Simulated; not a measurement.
# Quasiparticle gap of CaH2O2 (Portlandite), part 2 of 2

Aim: the quasiparticle gap of CaH2O2 (Portlandite), starting from PBEsol.

PBEsol, then G0W0 on it, plane waves, PAW. Known limits of the many-body steps: finite bands, screening cutoff and k mesh; no spin-orbit coupling in G0W0.

So far. Step 2 (The PBEsol band structure): Over mesh and path the gap is 4.027 eV, direct, at k = Γ.

In doubt: masses and optical values from hybrid runs of this build are listed as unsure (in some of the runs), which bears on the screening that GW takes from such a start.

## 3. One-shot GW

G0W0 replaces the xc potential by a self-energy built once from the orbitals of the start. Levels are corrected in the window of bands that the input names, at points of the mesh.

This step: G0W0 on PBEsol, plane waves, PAW.

input.yaml

```yaml
crystal:
  lattice:
    - [3.589, 0.0, 0.0]
    - [-1.7945, 3.1081651742, 0.0]
    - [0.0, 0.0, 4.911]
  atoms:
    - { symbol: Ca, position: [0.0, 0.0, 0.0] }
    - { symbol: H, position: [0.3333333333, 0.6666666667, 0.5697504016] }
    - { symbol: H, position: [0.6666666667, 0.3333333333, 0.4302495984] }
    - { symbol: O, position: [0.3333333333, 0.6666666667, 0.7682643583] }
    - { symbol: O, position: [0.6666666667, 0.3333333333, 0.2317356417] }
kpoints:
  mp_grid: { grid: [6, 6, 4] }
hamiltonian:
  xc: pbesol
scf:
  occupations: { method: fixed }
gw:
  n_empty_bands: 351
  ecut_chi: 200.0
  qp_bands: [v2, c2]
  qp_kpoints: band_edges
  screening: { model: contour_deformation }
```

Run with:

```sh
$ dft run input.yaml --threads 3 --pin off --max-ram 92160MiB --backend cuda --events-out ev --progress --plain --runs-dir out --devices 1 --max-vram 13GiB
```

Numbers of over 12 decimals in the logs are rounded to 6 here.

Output:

```text
GPUs: using 1 of 1 available (devices: 1).
[...]
GPU FFT provider: cuFFT
GPU libraries: cuBLAS 13.8.2, cuFFT 12.4.0, cuSOLVER 12.3.4
Crystal: 5 atoms, lattice volume = 54.783 Å³
Basis set: ecut = 420 eV, 1055 PW (Γ)
Bands: 17, of which v1, the nominal top of the filled ones, is band 12 counted from 1 (11 counted from 0)
Symmetry: 12 space group operations
[...]
k-points: 24 of 144
[...]
GPU buffer pool allocated for 20736 grid points (all kernels)
[...]
SCF iter   1: F=—  HF=-2951.267982 eV  |F-HF|=—  |Δ(HF+E_count)|=         —  Δρ=1.08e-2  dr2=5.16e-2  ethr=1.77e-3  ⟨swp⟩=4.5  Hψ=2042  notcnv=0  defer=51
[...]
SCF iter   7: F=-2951.254972 eV  HF=-2951.254972 eV  |F-HF|=6.81e-9  |Δ(HF+E_count)|=   2.23e-7  Δρ=3.55e-6  dr2=4.00e-9  ethr=4.17e-10  ⟨swp⟩=9.5  Hψ=2398  notcnv=0
SCF 1 converged in 7 iterations: F = -2951.254972 eV  dr2 = 4.00e-9
[...]
NSCF: frozen V_eff on 24 k-points, pencils in batches of 32, up to order 68
the band table was solved once the SCF had ended and its energy, with any forces and stress, was formed, with the checks that follow a solve (2185 applications of the Hamiltonian). They found nothing against the state; the energy, forces and stress were not computed again (output.eigenvalues in the input reference)
[...]
NSCF: frozen V_eff on 24 k-points
G₀W₀ screening: q 1/24
[... further progress lines ...]
SCF converged after 7 iterations
Free energy (F): -2951.254972 eV
[...]
Internal energy: -2951.254972 eV  (E = F + TS)
E sigma→0 (E₀):  -2951.254972 eV
Fermi energy:    2.783506 eV
[...]
--- Band table (eV; the first three rows and the last of 24) ---
  k-point 0: bands = [... 8 lower, 1.6393, 1.6393, 2.7835, 2.7835, 6.8109, 10.3419, 10.7349, 10.7349, ... 1 higher]
  k-point 1: bands = [... 8 lower, 1.7048, 1.7048, 2.6948, 2.6948, 7.4546, 10.1415, 10.6532, 10.6532, ... 1 higher]
  k-point 2: bands = [... 8 lower, 1.7840, 1.7840, 2.5929, 2.5929, 8.3416, 9.9333, 10.5746, 10.5746, ... 1 higher]
  k-point 23: bands = [... 8 lower, 1.6988, 1.6988, 1.7462, 1.9544, 10.6821, 10.6821, 10.9978, 11.6981, ... 1 higher]
--- G₀W₀: contour deformation, 6 samples at zero and on the imaginary axis and 2 off it, 144 q-points, 351 empty bands' worth ---
  eigenvalues of the whole cell's RPA ε∞ on this k-mesh (on a slab, of 1 + 4πα/V) = 2.4584, 2.6605, 2.6605; static W/v taken at q = 0 is 0.385874
  bands read: the sum over 363 bands ends inside a degenerate multiplet in 2 slots, whose members it reads at an even weight; the widest, k=2: bands 363 to 364 (counted from 1) at 1/2 each
  gw.qp_kpoints: band_edges: 20 of 24 stored k-points solved, in 1 pass; an edge of the gap read off the rows below is read off those points alone
    valence top: of the k-points left out ik 16 came nearest to being solved in a further pass, in band 12 (counted from 1, as in the quasiparticle table): it holds the edge there only if its correction is more favourable than any solved in that band by at least 0.509 eV; those differ by 0.086 eV
    conduction bottom: of the k-points left out ik 16 came nearest to being solved in a further pass, in band 13 (counted from 1, as in the quasiparticle table): it holds the edge there only if its correction is more favourable than any solved in that band by at least 2.233 eV; those differ by 1.075 eV
    ik  band        ε_KS         Σx   Σc(E_QP)       V_xc       Z   E_QP_lin       E_QP  E_QP is
     0    11      2.7835   -26.1358     4.2144   -20.2274  0.7668     1.0476     1.0896  root
     0    12      2.7835   -26.1358     4.2144   -20.2274  0.7668     1.0476     1.0896  root
     0    13      6.8109    -6.1677    -3.4315   -10.5755  0.8497     7.7945     7.7873  root
     0    14     10.3419    -7.7846    -4.9436   -15.0079  0.8215    12.6952    12.6214  root
     1    11      2.6948   -26.0197     4.2356   -20.0736  0.7663     0.9406     0.9843  root
     1    12      2.6948   -26.0197     4.2356   -20.0736  0.7663     0.9406     0.9843  root
     1    13      7.4546    -6.5493    -3.4926   -11.0696  0.8445     8.4911     8.4824  root
     1    14     10.1415    -6.5831    -4.6697   -13.2978  0.8302    12.2402    12.1865  root
     2    11      2.5929   -25.8983     4.2653   -19.9007  0.7655     0.8147     0.8606  root
     2    12      2.5929   -25.8983     4.2653   -19.9007  0.7655     0.8147     0.8606  root
     2    13      8.3416    -6.7823    -3.6201   -11.5083  0.8365     9.4592     9.4475  root
     2    14      9.9333    -6.0116    -4.4891   -12.3861  0.8354    11.8615    11.8187  root
     3    11      2.1915   -24.5800     4.0798   -18.7726  0.7676     0.4162     0.4640  root
     3    12      2.6592   -25.9271     4.2142   -20.0104  0.7665     0.9134     0.9568  root
     3    13      7.5725    -7.3246    -3.3662   -11.7317  0.8403     8.6223     8.6135  root
     3    14      9.8219    -6.7645    -4.4100   -13.0797  0.8340    11.7688    11.7271  root
     4    11      2.3265   -25.1581     4.1548   -19.2716  0.7669     0.5478     0.5949  root
     4    12      2.4777   -25.6379     4.2392   -19.6648  0.7657     0.6972     0.7439  root
     4    13      8.0226    -7.1213    -3.4909   -11.7035  0.8384     9.1245     9.1140  root
     4    14      9.7304    -6.5137    -4.4931   -12.9694  0.8351    11.7380    11.6931  root
     5    11      2.3000   -25.3942     4.2344   -19.4068  0.7655     0.4980     0.5470  root
     5    12      2.5153   -25.7637     4.2545   -19.7731  0.7656     0.7326     0.7792  root
     5    13      8.5179    -6.7063    -3.6907   -11.5916  0.8369     9.7264     9.7125  root
     5    14     10.1016    -6.8195    -4.7543   -13.7319  0.8298    12.3200    12.2596  root
     6    11      2.1812   -24.9813     4.1805   -19.0481  0.7660     0.3788     0.4286  root
     6    12      2.6861   -26.0198     4.2284   -20.0850  0.7664     0.9362     0.9797  root
     6    13      7.9177    -6.8837    -3.5387   -11.5388  0.8404     9.0450     9.0341  root
     6    14     10.0216    -6.9532    -4.4862   -13.4096  0.8306    12.0389    11.9919  root
     7    11      1.8990   -25.1051     4.3148   -19.0313  0.7615     0.0874     0.1401  root
     7    12      2.3908   -25.5580     4.2335   -19.6015  0.7652     0.6211     0.6678  root
     7    13      8.7745    -6.6208    -3.8315   -11.8476  0.8374    10.1893    10.1697  root
     7    14      9.3262    -7.7063    -4.0635   -13.4368  0.8301    11.0231    10.9932  root
     8    11      2.0475   -25.1654     4.2587   -19.2016  0.7622     0.2934     0.3423  root
     8    12      2.2151   -25.4120     4.2857   -19.3460  0.7646     0.3831     0.4348  root
     8    13      9.0301    -5.9915    -4.0214   -11.5122  0.8396    10.5530    10.5293  root
     8    14      9.4124    -7.9413    -4.0098   -13.5730  0.8275    11.0631    11.0342  root
     9    11      1.9071   -24.9204     4.2199   -18.8924  0.7657     0.0448     0.0990  root
     9    12      2.4441   -25.7965     4.2669   -19.7843  0.7655     0.6513     0.6988  root
     9    13      9.2882    -6.9341    -3.8464   -12.1369  0.8327    10.6641    10.6446  root
     9    14      9.7577    -7.0748    -4.6316   -13.8008  0.8317    11.9050    11.8521  root
[...]
20    11      1.8751   -24.5949     4.1963   -18.5897  0.7659     0.0113     0.0663  root
    20    12      2.3742   -25.6263     4.2585   -19.6195  0.7653     0.5776     0.6260  root
    20    13      9.6152    -7.0770    -4.3478   -13.2880  0.8310    11.5193    11.4784  root
    20    14      9.9318    -7.4708    -4.1173   -13.2221  0.8267    11.5973    11.5657  root
    21    11      1.5407   -24.0144     4.1982   -18.0078  0.7638    -0.3262    -0.2676  root
    21    12      2.5782   -25.9301     4.2563   -19.9291  0.7664     0.7868     0.8334  root
    21    13      9.5701    -6.3770    -4.2247   -12.3518  0.8332    11.3564    11.3201  root
    21    14      9.8568    -7.8251    -4.2059   -13.8082  0.8265    11.6703    11.6340  root
    22    11      1.6215   -24.2683     4.2087   -18.2646  0.7637    -0.2304    -0.1736  root
    22    12      2.3638   -25.5060     4.2575   -19.4765  0.7659     0.5417     0.5917  root
    22    13     10.0368    -6.5703    -4.3984   -12.8303  0.8292    11.9430    11.8984  root
    22    14     10.1842    -7.9052    -4.3911   -14.1874  0.8236    12.1196    12.0753  root
```

Elapsed: 59 s, on 1 × NVIDIA H100 80GB HBM3 (shared by 6 runs) with 3 threads of AMD EPYC 7R13 (Zen 3), shared host; peak memory 1.7 GiB.

This step gave:

```
bands summed                                    : 363
RPA ε∞ on this mesh (eigenvalues)               : 2.458, 2.661, 2.661
plane waves in the screening matrix             : 329
q-points in the mesh                            : 144
G0W0 gap over the corrected points              : 6.698 eV
k of the valence top                            : 0, 0, 0
k of the conduction bottom                      : 0, 0, 0
starting gap on the mesh                        : 4.027 eV
Z at the valence top                            : 0.7668
Z at the conduction bottom                      : 0.8497
least direct G0W0 gap over the corrected points : 6.698 eV
```

Over 20 of 24 irreducible mesh points the G0W0 gap is 6.698 eV, direct, at k = Γ. The PBEsol gap of this run on the mesh is 4.027 eV. The two states that bound the G0W0 gap lie that far apart at the start, so the correction of the gap is 6.698 − 4.027 = +2.671 eV. The start of this run differs from the step before in mesh (12×12×6 and 6×6×4).

Labels follow the order of the start: v1 is the top filled band, c1 the lowest empty one; levels that stay degenerate share a row, the window can cut a multiplet, doubted levels are not marked in this list, bands outside the window were not corrected, and the list may be a part of the corrected levels. The levels before and after the correction (eV, zero at the valence-band top of each column):

```
           conduction bottom  valence top
Kohn-Sham               4.03         0.00
     G0W0               6.70         0.00
```

|  | level | occupation | energy (eV) |
| --- | --- | --- | --- |
| Kohn-Sham | Γ v2-v1 | 2 | 0.000 |
| Kohn-Sham | Γ c1 | 0 | 4.027 |
| Kohn-Sham | Γ c2 | 0 | 7.558 |
| G0W0 | Γ v2-v1 | 2 | 0.000 |
| G0W0 | Γ c1 | 0 | 6.698 |
| G0W0 | Γ c2 | 0 | 11.532 |

The parts of the quasiparticle energy for the two states that bound the G0W0 gap, in eV on the run's own scale (QP = start + Σx + Σc − Vxc, with Σc at the quasiparticle energy):

```
             edge  k  band  start       Σx      Σc      Vxc      Z     QP
      valence top  Γ    11  2.784  −26.136   4.214  −20.227  0.767  1.090
conduction bottom  Γ    13  6.811   −6.168  −3.432  −10.575  0.850  7.787
```

## 4. The runs together

Each gap is the least one over the points named; times are wall times on shared hosts, not benchmarks. A G0W0 time includes the run's own self-consistent start. Rows marked * are further runs, not shown as steps, whose inputs differ from the G0W0 step on the same start in the columns given; solver thresholds can differ too.

```csv
level,mesh,"files, cutoff","bands summed, screening",points,gap (eV),valence top,conduction bottom,least direct gap (eV),time
PBEsol,12×12×6,"soft_2 PAW, 420 eV",-,mesh and path,4.027,Γ,Γ,4.027,9.8 s
G0W0@PBEsol*,6×6×4,"soft_2 PAW, 420 eV","69, 60 eV",20 of 24 irreducible mesh points,6.343,Γ,Γ,6.343,18 s
G0W0@PBEsol*,6×6×4,"soft_2 PAW, 420 eV","175, 120 eV",20 of 24 irreducible mesh points,6.525,Γ,Γ,6.525,37 s
G0W0@PBEsol,6×6×4,"soft_2 PAW, 420 eV","363, 200 eV",20 of 24 irreducible mesh points,6.698,Γ,Γ,6.698,59 s
G0W0@PBEsol*,6×6×2,"soft_2 PAW, 420 eV","175, 120 eV",13 of 14 irreducible mesh points,6.513,Γ,Γ,6.513,16 s
G0W0@PBEsol*,6×6×4,"soft_2 PAW, 420 eV","175, 120 eV, plasmon pole",20 of 24 irreducible mesh points,6.528,Γ,Γ,6.528,33 s
```

## 5. Summary of results

```json
{"PBEsol gap over mesh and path": "4.027 eV, direct, at k = Γ", "G0W0@PBEsol gap over 20 of 24 irreducible mesh points": "6.698 eV, direct, at k = Γ", "GW settings": "6×6×4 mesh, 351 empty bands, screening to 200 eV", "known limits": "finite bands, screening cutoff and k mesh; no spin-orbit coupling in G0W0"}
```

In words: Over 20 of 24 irreducible mesh points the G0W0 gap is 6.698 eV, direct, at k = Γ. The PBEsol gap of this run on the mesh is 4.027 eV. The two states that bound the G0W0 gap lie that far apart at the start, so the correction of the gap is 6.698 − 4.027 = +2.671 eV. The valence state moves by 1.090 − 2.784 = −1.694 eV and the conduction state by 7.787 − 6.811 = +0.976 eV, on the run's own scale; with 69 bands the edge states move by −1.216 and +1.100 eV, so the split between the edges depends on the bands and cutoff. Both edges that PBEsol shows over mesh and path lie at k points where levels were corrected. Levels at other points were not corrected, so a lower G0W0 gap elsewhere in the zone is not ruled out. From 69 bands and 60 eV to 363 bands and 200 eV the gap moves by 6.698 − 6.343 = +0.355 eV (rung by rung 6.343, 6.525, 6.698 eV); bands and screening cutoff rise together, so their parts are not told apart. A line in one over the bands through the two highest rungs gives 6.698 + (6.698 − 6.525) × 175 / (363 − 175) = 6.859 eV, and through the pair below 6.525 + (6.525 − 6.343) × 69 / (175 − 69) = 6.643 eV. The two differ by 0.216 eV, not under the 0.030 eV asked, so the law does not hold well over these rungs and the limit is not known. With the 6×6×2 mesh in place of the 6×6×4 mesh and all else as in the G0W0@PBEsol row with 175 bands, the gap differs by 6.513 − 6.525 = −0.012 eV, and that of the start by 4.028 − 4.027 = +0.001 eV. With the plasmon pole model in place of the contour deformation model and all else as in the G0W0@PBEsol row with 175 bands, the gap differs by 6.528 − 6.525 = +0.003 eV. G0W0 on other starts in this series, not shown as steps and not all at these settings: 7.459 eV on HSE06 (6×6×4, soft_2 PAW, 175 bands, 120 eV) and 6.451 eV on LDA (6×6×4, soft_2 PAW, 175 bands, 120 eV). The G0W0 runs are scalar-relativistic. G0W0@PBEsol runs of this series with other atomic data on the same mesh, not shown as steps, give 6.535 eV (hard PAW, 930 eV, 175 bands, screening to 120 eV; the table's row with the same empty bands and screening cutoff has 6.525 eV); where bands and cutoffs differ too, the part of the files is not isolated.

[Paths, hosts, dates, memory and timing lines, banners, echoed tables and standing remarks are left out of the program output.]

[Logs are printed without paths, hosts, clocks, repeated set-up lines and the standing remarks that a program may print on its own settings, such as how far it seeks lower states.]

[Runs of the session that timed out or met a known fault of the program may be left out.]

[Cells called generated may have been cut or substituted from an entry of the Crystallography Open Database or the Materials Project.]

[Hosts, paths, dates, database ids (printed as entryN), source tags and the programs' standing remarks are cut or masked in the printed files.]

[Where an RPA ε∞ is given, it is that of the G0W0 mesh and is not shown converged in it. Names of k-points follow the symmetry that the program found, which can be lower than the space group named. Band edges on a path are those of the sampled points; other points can move an edge, and change direct to indirect where valleys lie close.]

[Hybrid gaps are those of their k-mesh and are not shown converged in it.]
